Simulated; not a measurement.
**CsPbF3 (Pm-3m): the cell at rest**

Wanted: the relaxed cell of CsPbF3 (Pm-3m).

Main program and level: unnamed code; DFT PBEsol, scalar-relativistic, plane waves, PAW; PAW set soft_1.

This is a report of a sequence of runs, with most program output left out.

## 1. Starting point

Symmetry: Pm-3m, No. 221, cubic system. The conventional cell has a = 4.775 Å, b = 4.775 Å, c = 4.775 Å, α = 90.00°, β = 90.00°, γ = 90.00°. Nearest to Cs lie 12 F at 3.38 Å. Nearest to Pb lie 6 F at 2.39 Å. Nearest to F lie 2 Pb at 2.39 Å and 4 Cs at 3.38 Å. Farther neighbours and most contacts between anions are not listed.

## 2. Probe on a coarse mesh

First a cheap look: the gap decides the mesh and the occupations, the pressure tells how far the cell has to move.

Input file input.yaml:

```yaml
crystal:
  lattice:
    - [4.7748, 0.0, 0.0]
    - [0.0, 4.7748, 0.0]
    - [0.0, 0.0, 4.7748]
  atoms:
    - { symbol: Cs, position: [0.5, 0.5, 0.5] }
    - { symbol: Pb, position: [0.0, 0.0, 0.0] }
    - { symbol: F, position: [0.5, 0.0, 0.0] }
    - { symbol: F, position: [0.0, 0.5, 0.0] }
    - { symbol: F, position: [0.0, 0.0, 0.5] }
kpoints:
  mp_grid: { grid: [4, 4, 4] }
hamiltonian:
  xc: pbesol
  pseudopotentials: { kind: paw, paw: { folder: soft_1 }, xc_functional: pbe }
scf:
  occupations: { method: gaussian, width: 0.1 }
output:
  forces: true
  stress: true
  eigenvalues: true
```

Started as:

```
$ dft run input.yaml --threads 4 --pin off --max-ram 10240MiB --backend cpu --events-out ev --progress --plain --runs-dir out
```

It took 0.75 s on 4 threads of Arm Neoverse V2, shared host; peak memory 0.38 GiB; 2.4 s of CPU time.

A gap read on the k-mesh alone can miss the band edges.

Numbers from this step:

```
pressure           : 1.217 GPa
gap on the k-mesh  : 2.508 eV
volume per atom    : 21.77 Å³
direct gap on mesh : 2.508 eV
```

The coarse mesh shows a gap of 2.51 eV and a pressure of 1.2 GPa.

## 3. Bringing the structure to rest

Harmonic phonons are second derivatives at a point where the forces vanish, and they are wanted at zero stress, so atoms and cell are relaxed first.

input.yaml, the sections that differ from step 2:

```yaml
kpoints:
  mp_grid: { grid: [6, 6, 6] }
scf:
  occupations: { method: gaussian, width: 0.02 }
relax:
  adjacent_minimum: "off"
  f_tol: 0.005
  max_steps: 80
  cell: { stress_tol: 0.05 }
# crystal, hamiltonian, output: as in step 2
```

It took 6 s on 4 threads; peak memory 0.45 GiB.

Relaxation path:

```tsv
step	energy less that of the first step (eV)	largest force component (eV/Å)	pressure (GPa)	volume (Å³)
1	0.0000	0.0000	1.17	108.86
2	-0.0042	0.0000	-0.32	112.17
3	-0.0059	0.0000	-0.01	111.44
4*	-0.0097	0.0000	0.06	111.44
5	-0.0095	0.0000	0.00	111.58
6*	-0.0097	0.0000	0.00	111.58
```

Relaxation steps marked * repeat the geometry before them on a plane-wave basis chosen anew for their cell, so energy and pressure can jump there.

Forces are held to the 48 operations that the run works with; a distortion that breaks them can't arise in this run.

```tsv
conventional cell, symmetrised	before	after	change
a (Å)	4.775	4.814	+0.8 %
b (Å)	4.775	4.814	+0.8 %
c (Å)	4.775	4.814	+0.8 %
volume (Å³/atom)	21.77	22.32	+2.5 %
```

The relaxed structure:

```xyz
5
Lattice="4.8143 0.0000 0.0000 0.0000 4.8143 0.0000 0.0000 0.0000 4.8143" Properties=species:S:1:pos:R:3 pbc="T T T"
Cs    2.4071    2.4071    2.4071
Pb    0.0000    0.0000    0.0000
F     2.4071    0.0000    0.0000
F     0.0000    2.4071    0.0000
F     0.0000    0.0000    2.4071
```

This step gave:

| Quantity | Value |
| --- | --- |
| pressure | 0.003842 GPa |
| gap on the k-mesh | 2.626 eV |
| volume per atom | 22.32 Å³ |
| direct gap on mesh | 2.626 eV |

In this step the volume went from 21.77 to 22.32 Å³/atom.

## 4. Relaxing to small forces for the phonons

Phonons need a cell at rest on their own settings, so the relaxation is repeated with tight tolerances on forces and stress, using the mesh and the filling of the phonon run that follows.

input.yaml, the sections that differ from step 3:

```yaml
crystal:
  lattice:
    - [4.8142946559, 0.0, 0.0]
    - [0.0, 4.8142946559, 0.0]
    - [0.0, 0.0, 4.8142946559]
  atoms:
    - { symbol: Cs, position: [0.5, 0.5, 0.5] }
    - { symbol: Pb, position: [0.0, 0.0, 0.0] }
    - { symbol: F, position: [0.5, 0.0, 0.0] }
    - { symbol: F, position: [0.0, 0.5, 0.0] }
    - { symbol: F, position: [0.0, 0.0, 0.5] }
scf:
  occupations: { method: fixed }
relax:
  adjacent_minimum: "off"
  f_tol: 0.001
  max_steps: 60
  cell: { stress_tol: 0.01 }
# kpoints, hamiltonian, output: as in step 3
```

It took 2.6 s on 4 threads; peak memory 0.44 GiB.

Little changed from the start: no atom moved by 0.005 Å and no cell edge by 0.1 %.

Numbers from this step:

| Item | Value |
| --- | --- |
| pressure | 0.003843 GPa |

The forces vanish by symmetry and the pressure is 0.004 GPa, within the tolerances set. The cell now holds 22.32 Å³/atom.

## 5. Summary of results

```json
{"space group after relaxation (within 0.01 Å)": "Pm-3m", "lattice constant a": "4.814 Å", "lattice constant b": "4.814 Å", "lattice constant c": "4.814 Å", "volume per atom": "22.3 Å³", "gap on the k-mesh": "2.63 eV"}
```

What this shows: The forces vanish by symmetry and the pressure is 0.004 GPa, within the tolerances set. The cell now holds 22.32 Å³/atom. The relaxation keeps the symmetry of its start, so it says nothing on stability against lower symmetry. Spin-orbit coupling is left out, which can matter for the heavy elements here. The PAW files were made for PBE and serve the other functionals too.

[Logs are printed without paths, hosts, clocks, repeated set-up lines and the standing remarks that a program may print on its own settings, such as how far it seeks lower states.]

[Hosts, paths, dates, database ids (printed as entryN), source tags and the programs' standing remarks are cut or masked in the printed files.]
